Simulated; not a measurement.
**MgS (Fm-3m): V_S, q = +1**

Wanted: the geometry of V_S at charge +1 in MgS (Fm-3m), and the states that it brings. We take a cell of 54 host atoms with 1 S taken out.

Program: an electronic-structure code. Level of theory: plane-wave PAW DFT, PBEsol; relaxation and single points of a defect supercell at fixed charge in a uniform background. Results are calculated unless marked as measured.

## Step 1: Set-up

The cell holds 53 atoms: 27 Mg and 26 S. Cell: a = 10.992 Å, b = 10.992 Å, c = 10.992 Å, α = 60.0°, β = 60.0°, γ = 60.0°. It derives from MgS (space group Fm-3m). Nearest the centre at fractional (0.500, 0.500, 0.500): Mg50 at 2.59 Å, Mg46 at 2.59 Å, Mg34 at 2.59 Å, Mg28 at 2.59 Å, Mg32 at 2.59 Å, Mg44 at 2.59 Å, S26 at 3.66 Å, S24 at 3.66 Å. The cell carries charge +1.

Screening for the image-charge correction: ε∞ = 5.53, ε0 = 14.81, from a response run on this crystal (DFPT, PBEsol) at that run's own cell.

The cell's shortest repeat is 11.0 Å.

The total moment is held at 1 μB.

## Step 2: Relaxation, PBEsol

Each atom starts 0.05 Å or so off its site in a random direction: a symmetric start keeps its symmetry, and would miss off-centre moves and Jahn–Teller distortions. Forces are taken at one point at (¼, ¼, ¼). The cell holds 1 electron fewer than the neutral one, with a uniform background that keeps it neutral on the whole. The electron count is odd, so at least one spin is unpaired; this run locks the moment at 1 μB.

qp1_M1.relax/input.yaml reads:

```yaml
crystal:
  lattice:
    - [0.0, 7.77285385, 7.77285385]
    - [7.77285385, 0.0, 7.77285385]
    - [7.77285385, 7.77285385, 0.0]
  atoms:
    - { symbol: Mg, position: [0.0, 0.0, 0.0] }
    - { symbol: S, position: [0.16666667, 0.16666667, 0.16666667] }
    - { symbol: Mg, position: [0.0, 0.0, 0.33333333] }
    - { symbol: S, position: [0.16666667, 0.16666667, 0.5] }
    - { symbol: Mg, position: [0.0, 0.0, 0.66666667] }
    - { symbol: S, position: [0.16666667, 0.16666667, 0.83333333] }
    - { symbol: Mg, position: [0.0, 0.33333333, 0.0] }
    - { symbol: S, position: [0.16666667, 0.5, 0.16666667] }
    - { symbol: Mg, position: [0.0, 0.33333333, 0.33333333] }
    - { symbol: S, position: [0.16666667, 0.5, 0.5] }
    - { symbol: Mg, position: [0.0, 0.33333333, 0.66666667] }
    - { symbol: S, position: [0.16666667, 0.5, 0.83333333] }
    - { symbol: Mg, position: [0.0, 0.66666667, 0.0] }
    - { symbol: S, position: [0.16666667, 0.83333333, 0.16666667] }
    - { symbol: Mg, position: [0.0, 0.66666667, 0.33333333] }
    - { symbol: S, position: [0.16666667, 0.83333333, 0.5] }
    - { symbol: Mg, position: [0.0, 0.66666667, 0.66666667] }
    - { symbol: S, position: [0.16666667, 0.83333333, 0.83333333] }
    - { symbol: Mg, position: [0.33333333, 0.0, 0.0] }
    - { symbol: S, position: [0.5, 0.16666667, 0.16666667] }
    - { symbol: Mg, position: [0.33333333, 0.0, 0.33333333] }
    - { symbol: S, position: [0.5, 0.16666667, 0.5] }
    - { symbol: Mg, position: [0.33333333, 0.0, 0.66666667] }
    - { symbol: S, position: [0.5, 0.16666667, 0.83333333] }
    - { symbol: Mg, position: [0.33333333, 0.33333333, 0.0] }
    - { symbol: S, position: [0.5, 0.5, 0.16666667] }
    - { symbol: Mg, position: [0.33333333, 0.33333333, 0.33333333] }
    - { symbol: Mg, position: [0.33333333, 0.33333333, 0.66666667] }
    - { symbol: S, position: [0.5, 0.5, 0.83333333] }
    - { symbol: Mg, position: [0.33333333, 0.66666667, 0.0] }
    - { symbol: S, position: [0.5, 0.83333333, 0.16666667] }
    - { symbol: Mg, position: [0.33333333, 0.66666667, 0.33333333] }
    - { symbol: S, position: [0.5, 0.83333333, 0.5] }
    - { symbol: Mg, position: [0.33333333, 0.66666667, 0.66666667] }
    - { symbol: S, position: [0.5, 0.83333333, 0.83333333] }
    - { symbol: Mg, position: [0.66666667, 0.0, 0.0] }
    - { symbol: S, position: [0.83333333, 0.16666667, 0.16666667] }
    - { symbol: Mg, position: [0.66666667, 0.0, 0.33333333] }
    - { symbol: S, position: [0.83333333, 0.16666667, 0.5] }
    - { symbol: Mg, position: [0.66666667, 0.0, 0.66666667] }
    - { symbol: S, position: [0.83333333, 0.16666667, 0.83333333] }
    - { symbol: Mg, position: [0.66666667, 0.33333333, 0.0] }
    - { symbol: S, position: [0.83333333, 0.5, 0.16666667] }
    - { symbol: Mg, position: [0.66666667, 0.33333333, 0.33333333] }
    - { symbol: S, position: [0.83333333, 0.5, 0.5] }
    - { symbol: Mg, position: [0.66666667, 0.33333333, 0.66666667] }
    - { symbol: S, position: [0.83333333, 0.5, 0.83333333] }
    - { symbol: Mg, position: [0.66666667, 0.66666667, 0.0] }
    - { symbol: S, position: [0.83333333, 0.83333333, 0.16666667] }
    - { symbol: Mg, position: [0.66666667, 0.66666667, 0.33333333] }
    - { symbol: S, position: [0.83333333, 0.83333333, 0.5] }
    - { symbol: Mg, position: [0.66666667, 0.66666667, 0.66666667] }
    - { symbol: S, position: [0.83333333, 0.83333333, 0.83333333] }
  host:
    repeats: [3, 3, 3]
    atoms:
      - { symbol: Mg, position: [0.0, 0.0, 0.0] }
      - { symbol: S, position: [0.5, 0.5, 0.5] }
total_charge: 1
basis:
  ecutwfc: 420
  xc_grid: 2
hamiltonian:
  xc: pbesol
kpoints:
  mp_grid: { grid: [1, 1, 1], shift: [0.25, 0.25, 0.25] }
magnetization:
  spin_polarized: true
  initial_magnetization: 1
  spin_locking: { lock_magnetization: hard }
scf:
  occupations: { method: fixed }
  max_iter: 100
output:
  forces: true
  charged_corrections:
    epsilon: 5.53
    static_epsilon: 14.81
    defect_position: [0.5, 0.5, 0.5]
relax:
  f_tol: 0.02
  max_steps: 80
  random_displacement: { amplitude: 0.05, seed: 744 }
checkpoint:
  write: "../qp1_M1.relax.run"
  compress: false
  write_wavefunctions: true
  write_every: 100000
```

The run is started by

```sh
$ dft run input.yaml --threads 4 --pin off --max-ram 7536MiB --backend cpu --events-out ev --progress --plain --runs-dir out
```

Numbers of over 12 decimals in the logs are rounded to 6 here.

Log:

```text
[... repeated set-up lines and file paths are left out, and long positions are rounded to six places ...]
Engine: dft, aarch64-unknown-linux-gnu
Pseudopotentials: kind: paw
Pseudopotential: Mg, paw, valence charge 10, recommended cutoff 420 eV (normal), Mg.paw
Pseudopotential: S, paw, valence charge 6, recommended cutoff 420 eV (normal), S.paw
Functional definition: PBEsol
  exchange = pbesol_x
  correlation = pbesol_c
Crystal: 53 atoms, lattice volume = 939.229 Å³
Basis set: ecut = 420 eV, 18197 PW (Γ), exchange–correlation on 150×150×150 points (8 copies of the dense FFT grid, shifted against one another)
Bands: 266, of which v1, the nominal top of the filled ones, is band 213 counted from 1 (212 counted from 0)
Symmetry: 1 space group operations
k-points: 1
Non-local potential: Mg, projectors of the file, l = 0: 3, l = 1: 2, l = 2: 1
Non-local potential: S, projectors of the file, l = 0: 2, l = 1: 2, l = 2: 2
PAW form: soft (Blöchl's): semilocal exchange-correlation on the pseudo side does not see the compensation charge
PAW frozen core: Mg, regenerated for the run's functional, and the local potential with it (the file was generated under x = pbe(κ = 0.804, μ = 0.219515), c = pbe(β = 0.066725))
PAW frozen core: S, regenerated for the run's functional, and the local potential with it (the file was generated under x = pbe(κ = 0.804, μ = 0.219515), c = pbe(β = 0.066725))
PAW one-centre angular grid: Mg, 110 points (default); XC on 64 Gauss nodes
PAW one-centre angular grid: S, 110 points (default); XC on 64 Gauss nodes
Initial density: superposition of atomic densities (chi_scale 0.1, normalization cell, long waves kept (reshape's long-wave potential 0.16 eV rms))
Starting moments: Σ|m| = 1 μB on 53 of 53 sites
Initial wavefunctions: pseudopotential atomic-orbital guess
Functional: x = pbesol(κ = 0.804, μ = 0.123457), c = pbesol(β = 0.046)
iter 1 solved again at ethr=2.05e-3 eV; its pass at ethr=3.10e-3 eV (dr2=8.71e0 eV) is discarded
SCF iter   1: F=—  HF=-74714.545113 eV  |F-HF|=—  |Δ(HF+E_count)|=         —  Δρ=2.02e-2 (↑1.75e-2 ↓2.02e-2)  dr2=8.70e0  dr2_m=4.35e-2  M=1.000 μB ∫|m|=1.016 μB  β_m=0.30  ethr=2.05e-3  ⟨swp⟩=1.0  Hψ=2370  notcnv=0  defer=94
preconditioner: auto → Resta (q_TF=auto, 2.391 Å⁻¹)  ε∞=3.8  [insulator: Δε(μ)=1.397 eV  Ē_g=10.388 eV  n_scr=180 (ndim 8)  ℏωp=17.5 eV  f_vac=0.000  ε∞_Penn≈3.8]
spin=Collinear: Resta preconditioning applied to the charge; magnetization (m = ρ↑ − ρ↓) channel mixes plain (no charge-response kernel on spin).
SCF iter   2: F=—  HF=-74713.580930 eV  |F-HF|=—  |Δ(HF+E_count)|=   9.64e-1  Δρ=1.41e-2 (↑1.23e-2 ↓1.41e-2)  dr2=4.32e0  dr2_m=2.36e-2  M=1.000 μB ∫|m|=1.017 μB  β_m=0.63  ethr=2.05e-3  ⟨swp⟩=2.0  Hψ=448  notcnv=0  defer=99
SCF iter   3: F=—  HF=-74713.428144 eV  |F-HF|=—  |Δ(HF+E_count)|=   1.53e-1  Δρ=1.82e-3 (↑1.74e-3 ↓1.82e-3)  dr2=1.02e-1  dr2_m=4.00e-4  M=1.000 μB ∫|m|=1.037 μB  β_m=0.75  ethr=1.02e-3  ⟨swp⟩=3.0  Hψ=892  notcnv=0  defer=99
SCF iter   4: F=—  HF=-74713.468520 eV  |F-HF|=—  |Δ(HF+E_count)|=   4.04e-2  Δρ=3.28e-4 (↑3.02e-4 ↓3.28e-4)  dr2=2.29e-3  dr2_m=1.62e-5  M=1.000 μB ∫|m|=1.043 μB  β_m=0.87  ethr=2.40e-5  ⟨swp⟩=4.5  Hψ=610  notcnv=0  defer=103
SCF iter   5: F=—  HF=-74713.469311 eV  |F-HF|=—  |Δ(HF+E_count)|=   7.90e-4  Δρ=7.56e-5 (↑7.20e-5 ↓7.56e-5)  dr2=2.57e-4  dr2_m=3.21e-7  M=1.000 μB ∫|m|=1.043 μB  β_m=0.87  ethr=5.40e-7  ⟨swp⟩=2.0  Hψ=745  notcnv=0  defer=103
SCF iter   6: F=-74713.469358 eV  HF=-74713.469355 eV  |F-HF|=3.03e-6  |Δ(HF+E_count)|=   4.45e-5  Δρ=1.50e-5 (↑1.47e-5 ↓1.50e-5)  dr2=8.68e-6  dr2_m=9.14e-9  M=1.000 μB ∫|m|=1.042 μB  ethr=2.35e-9  ⟨swp⟩=2.5  Hψ=1617  notcnv=0
SCF 1 converged in 6 iterations: F = -74713.469358 eV  dr2 = 8.68e-6
  greatest PAW one-centre occupation: 1.000 electrons in one spin orbital (limit 2), on the Mg atom at site 45 (counted from 0), in its partial waves of l = 0
relax step   1: F+E_penalty+E_count = -74713.46935811 eV  Δ(F+E_penalty+E_count) = +0.000e0 eV  max|allowed force component| = 6.746e-1 eV/Å  Δτ_max = 0.0000 Å  (6 SCF iters, dr2 threshold 1.00e-5 eV, accepted)
[... the SCF cycles and remarks between the steps are left out from here to the last step ...]
relax step   2: F+E_penalty+E_count = -74713.94406991 eV  Δ(F+E_penalty+E_count) = -4.747e-1 eV  max|allowed force component| = 3.166e-1 eV/Å  Δτ_max = 0.1697 Å  (5 SCF iters, dr2 threshold 2.84e-5 eV, accepted)
relax step   3: F+E_penalty+E_count = -74714.08988180 eV  Δ(F+E_penalty+E_count) = -1.458e-1 eV  max|allowed force component| = 1.458e-2 eV/Å  Δτ_max = 0.0690 Å  (6 SCF iters, dr2 threshold 6.27e-6 eV, accepted)
iter 1 solved again at ethr=9.14e-11 eV; its pass at ethr=3.10e-3 eV (dr2=3.89e-7 eV) is discarded
SCF iter   1: F=—  HF=-74714.089882 eV  |F-HF|=—  |Δ(HF+E_count)|=         —  Δρ=2.31e-6 (↑2.13e-6 ↓2.31e-6)  dr2=3.88e-7  dr2_m=7.18e-10  M=1.000 μB ∫|m|=1.049 μB  β_m=0.30  ethr=9.14e-11  ⟨swp⟩=1.0  Hψ=1350  notcnv=0  defer=94
SCF iter   2: F=—  HF=-74714.089882 eV  |F-HF|=—  |Δ(HF+E_count)|=   2.46e-8  Δρ=1.73e-6 (↑1.58e-6 ↓1.73e-6)  dr2=2.24e-7  dr2_m=4.77e-10  M=1.000 μB ∫|m|=1.049 μB  β_m=0.65  ethr=9.12e-11  ⟨swp⟩=1.5  Hψ=439  notcnv=0  defer=94
SCF iter   3: F=-74714.089882 eV  HF=-74714.089882 eV  |F-HF|=4.77e-9  |Δ(HF+E_count)|=   2.24e-8  Δρ=3.55e-7 (↑3.04e-7 ↓3.55e-7)  dr2=1.28e-8  dr2_m=3.25e-11  M=1.000 μB ∫|m|=1.049 μB  ethr=2.35e-11  ⟨swp⟩=2.0  Hψ=1428  notcnv=0
SCF 4 converged in 3 iterations: F = -74714.089882 eV  dr2 = 1.28e-8
relax step   4: F+E_penalty+E_count = -74714.08988191 eV  Δ(F+E_penalty+E_count) = -1.091e-7 eV  max|allowed force component| = 1.457e-2 eV/Å  Δτ_max = 0.0000 Å  (3 SCF iters, accepted)
NSCF: frozen V_eff on 1 k-points
the search or the solves at the SCF's close seem to have found levels that the self-consistency loop had missed (the run counts 2). By its estimate they hold under 1e-12 electrons; where the run keeps them, the occupations were computed again with them
SCF converged after 3 iterations
Magnetization: 1.0000 μB (213.0000 up, 212.0000 down)
Absolute magnetization: 1.0485 μB (∫|ρ↑−ρ↓|, with the PAW one-centre terms)
Spin contamination: 0.0031 ħ² per cell (⟨S²⟩ above its minimum at these occupations)
Per-site moments (μB) at R_I (Å): [(-3.162178489425504e-5, 1.058975), (0.000565178, 1.066948), (0.00272888, 1.067141), [... 50 left out ...]
Free energy (F): -74714.089882 eV
Harris-Foulkes:  -74714.089882 eV  (|F-HF|=4.77e-9)
Internal energy: -74714.089882 eV  (E = F + TS)
E sigma→0 (E₀):  -74714.089882 eV
Fermi energy:    7.539653 (↑ 7.539653, ↓ 6.218515) eV
--- Per-component energies (eV) ---
  E_band       = -8961.769373
  E_kinetic    = 4888.278245
  E_local      = -45360.271848  (includes V_loc(G=0)·N_el)
  E_nonlocal   = 3323.697801
  E_hartree    = 16188.147116
  E_xc         = -3308.020943
  E_vxc        = -3321.948999  (∫ρ·V_xc dr)
  E_paw        = -22790.237593  (= ΣΔE_a)
  E_vpaw       = -867.815369  (= ΣTr[D̂ρ^β])
  E_aug_tail   = -0.000058  (compensation charges beyond the density's cutoff)
  E_ewald      = -27658.882566
  E_core_change = 3.199963  (= ΣΔE_core)
  E_smearing   = -0.000000  (= −TS)
  E_closure    = -0.000000  (closes the sum)
  E_deformation_potential = 13.416468  (in the stress; not in F)
  Σ components = -74714.089882   (vs F -74714.089882, Δ=0.00e0)
--- Forces (eV/Å), atoms counted from 1 ---
  atom   1  Mg    -0.00257768    -0.00365742     0.00043557
  atom   2  S      0.00380032     0.00102082     0.00010286
  [... 23 atoms left out ...]
  atom  26  S     -0.00093931     0.00554287     0.00717052
  [... 1 atom left out ...]
  atom  28  Mg    -0.00069556     0.00387558    -0.00411032
  [... 3 atoms left out ...]
  atom  32  Mg    -0.00338718    -0.00866176    -0.00247132
  [... 1 atom left out ...]
  atom  34  Mg     0.00116529    -0.00820845    -0.00283202
  [... 4 atoms left out ...]
  atom  39  S      0.00158718     0.00148533    -0.00594665
  [... 3 atoms left out ...]
  atom  43  S      0.00194472    -0.00202557    -0.00486435
  atom  44  Mg    -0.00300368    -0.00276352    -0.00064585
  atom  45  S     -0.00039212    -0.01085042    -0.00959448
  atom  46  Mg    -0.00250177     0.01214042     0.00099962
  [... 3 atoms left out ...]
  atom  50  Mg    -0.00122999     0.00509693     0.00810575
  [... 3 atoms left out ...]
  max |Σ_I F_I| component: 8.47e-6 eV/Å
--- Charged-cell corrections in eV (Makov–Payne, q = +1.000 e, ε = 14.810) ---
  F (periodic)     = -74714.089882  (uncorrected; the corrections below are reported, never added to it)
  E_corr1          = +0.143378  (monopole, q²α_M/2εL)
  F Makov-Payne    = -74713.946504  (F + E_corr1; no measured alignment; for a localised charge, not one spread in a band: unchecked)
  no potential alignment in this run, which stands beside a crystal: run the host's input off dft write-host-input, and read the two finished runs by dft place-levels (neither reads a slab, a wire or a sheet, whose cell leaves a vacuum)
--- Band table (eV) ---
  k-point 0 ↑: bands = ["-68.1191", "-68.1190", "-68.1172", "-68.1168", [... 258 left out ...] "13.5501", "13.5947", "13.6409", "13.6411"]
  k-point 0 ↓: bands = ["-68.1126", "-68.1125", "-68.1108", "-68.1103", [... 258 left out ...] "13.5730", "13.6574", "13.6575", "13.6602"]
--- Relaxed structure (4 steps of the walk, 4 accepted, 0 SCFs on fresh bases) ---
  F+E_penalty+E_count = -74714.08988191 eV   max|allowed force component| = 1.457e-2 eV/Å
  atoms:
    - { symbol: Mg, position: [1.938529613859549e-5, -0.000538, -0.000172] }
    - { symbol: S, position: [0.166571, 0.166013, 0.165872] }
    [... 23 atoms left out ...]
    - { symbol: S, position: [0.500003, 0.499591, 0.169941] }
    [... 1 atom left out ...]
    - { symbol: Mg, position: [0.326367, 0.326067, 0.673250] }
    [... 3 atoms left out ...]
    - { symbol: Mg, position: [0.326594, 0.673063, 0.326356] }
    [... 1 atom left out ...]
    - { symbol: Mg, position: [0.326784, 0.673066, 0.673275] }
    [... 4 atoms left out ...]
    - { symbol: S, position: [0.830118, 0.169882, 0.499518] }
    [... 3 atoms left out ...]
    - { symbol: S, position: [0.830162, 0.499582, 0.169684] }
    - { symbol: Mg, position: [0.673689, 0.326035, 0.326144] }
    - { symbol: S, position: [0.830261, 0.499679, 0.499653] }
    - { symbol: Mg, position: [0.673487, 0.326375, 0.672998] }
    [... 3 atoms left out ...]
    - { symbol: Mg, position: [0.673519, 0.672994, 0.326148] }
    [... 3 atoms left out ...]
```

Run time: 63 s. Hardware: 4 threads of Arm Neoverse V2, shared host; peak memory 2.8 GiB; 4.1 min of CPU time.

The steps of the relaxation:

| step | energy less that of the first step (eV) | largest force component (eV/Å) |
| --- | --- | --- |
| 1 | 0.0000 | 0.6746 |
| 2 | -0.4747 | 0.3166 |
| 3 | -0.6205 | 0.0146 |
| 4 | -0.6205 | 0.0146 |

The atoms that moved most (Å, from the sites as typed, ahead of the random displacement, the mean shift of all atoms taken out):

| atom | dx | dy | dz | length |
| --- | --- | --- | --- | --- |
| Mg28 | 0.000 | -0.001 | -0.109 | 0.109 |
| Mg34 | 0.107 | 0.002 | 0.001 | 0.107 |
| Mg44 | -0.107 | 0.001 | 0.000 | 0.107 |
| Mg32 | 0.001 | -0.105 | -0.001 | 0.105 |
| Mg50 | -0.001 | -0.001 | 0.105 | 0.105 |
| Mg46 | 0.001 | 0.104 | 0.001 | 0.104 |
| S26 | 0.028 | 0.027 | -0.001 | 0.039 |
| S33 | -0.028 | 0.000 | -0.027 | 0.039 |

The largest force component ends at 0.0146 eV/Å, within the tolerance of 0.02 eV/Å. The energy fell by 0.62 eV, counted from the randomly displaced start.

The atoms nearest to the centre after the run:

| atom | distance (Å) |
| --- | --- |
| Mg34 | 2.692 |
| Mg46 | 2.693 |
| Mg50 | 2.693 |
| Mg32 | 2.698 |
| Mg28 | 2.702 |
| Mg44 | 2.704 |
| S33 | 3.620 |
| S29 | 3.622 |
| S12 | 3.624 |
| S16 | 3.624 |
| S24 | 3.626 |
| S45 | 3.627 |
| S31 | 3.627 |
| S39 | 3.629 |
| S10 | 3.629 |
| S43 | 3.630 |

(Part 1 of 2 ends here.)

[Logs are printed without paths, hosts, clocks, repeated set-up lines and the standing remarks that a program may print on its own settings, such as how far it seeks lower states.]

[Hosts, paths, dates, database ids (printed as entryN), source tags and the programs' standing remarks are cut or masked in the printed files.]

[A defect's name tells the site on which it was built; relaxed atoms can leave that site.]

[For some hosts the program warned that the k-mesh of the response run may be too coarse for force constants and the static dielectric constant; such warnings are not shown here.]
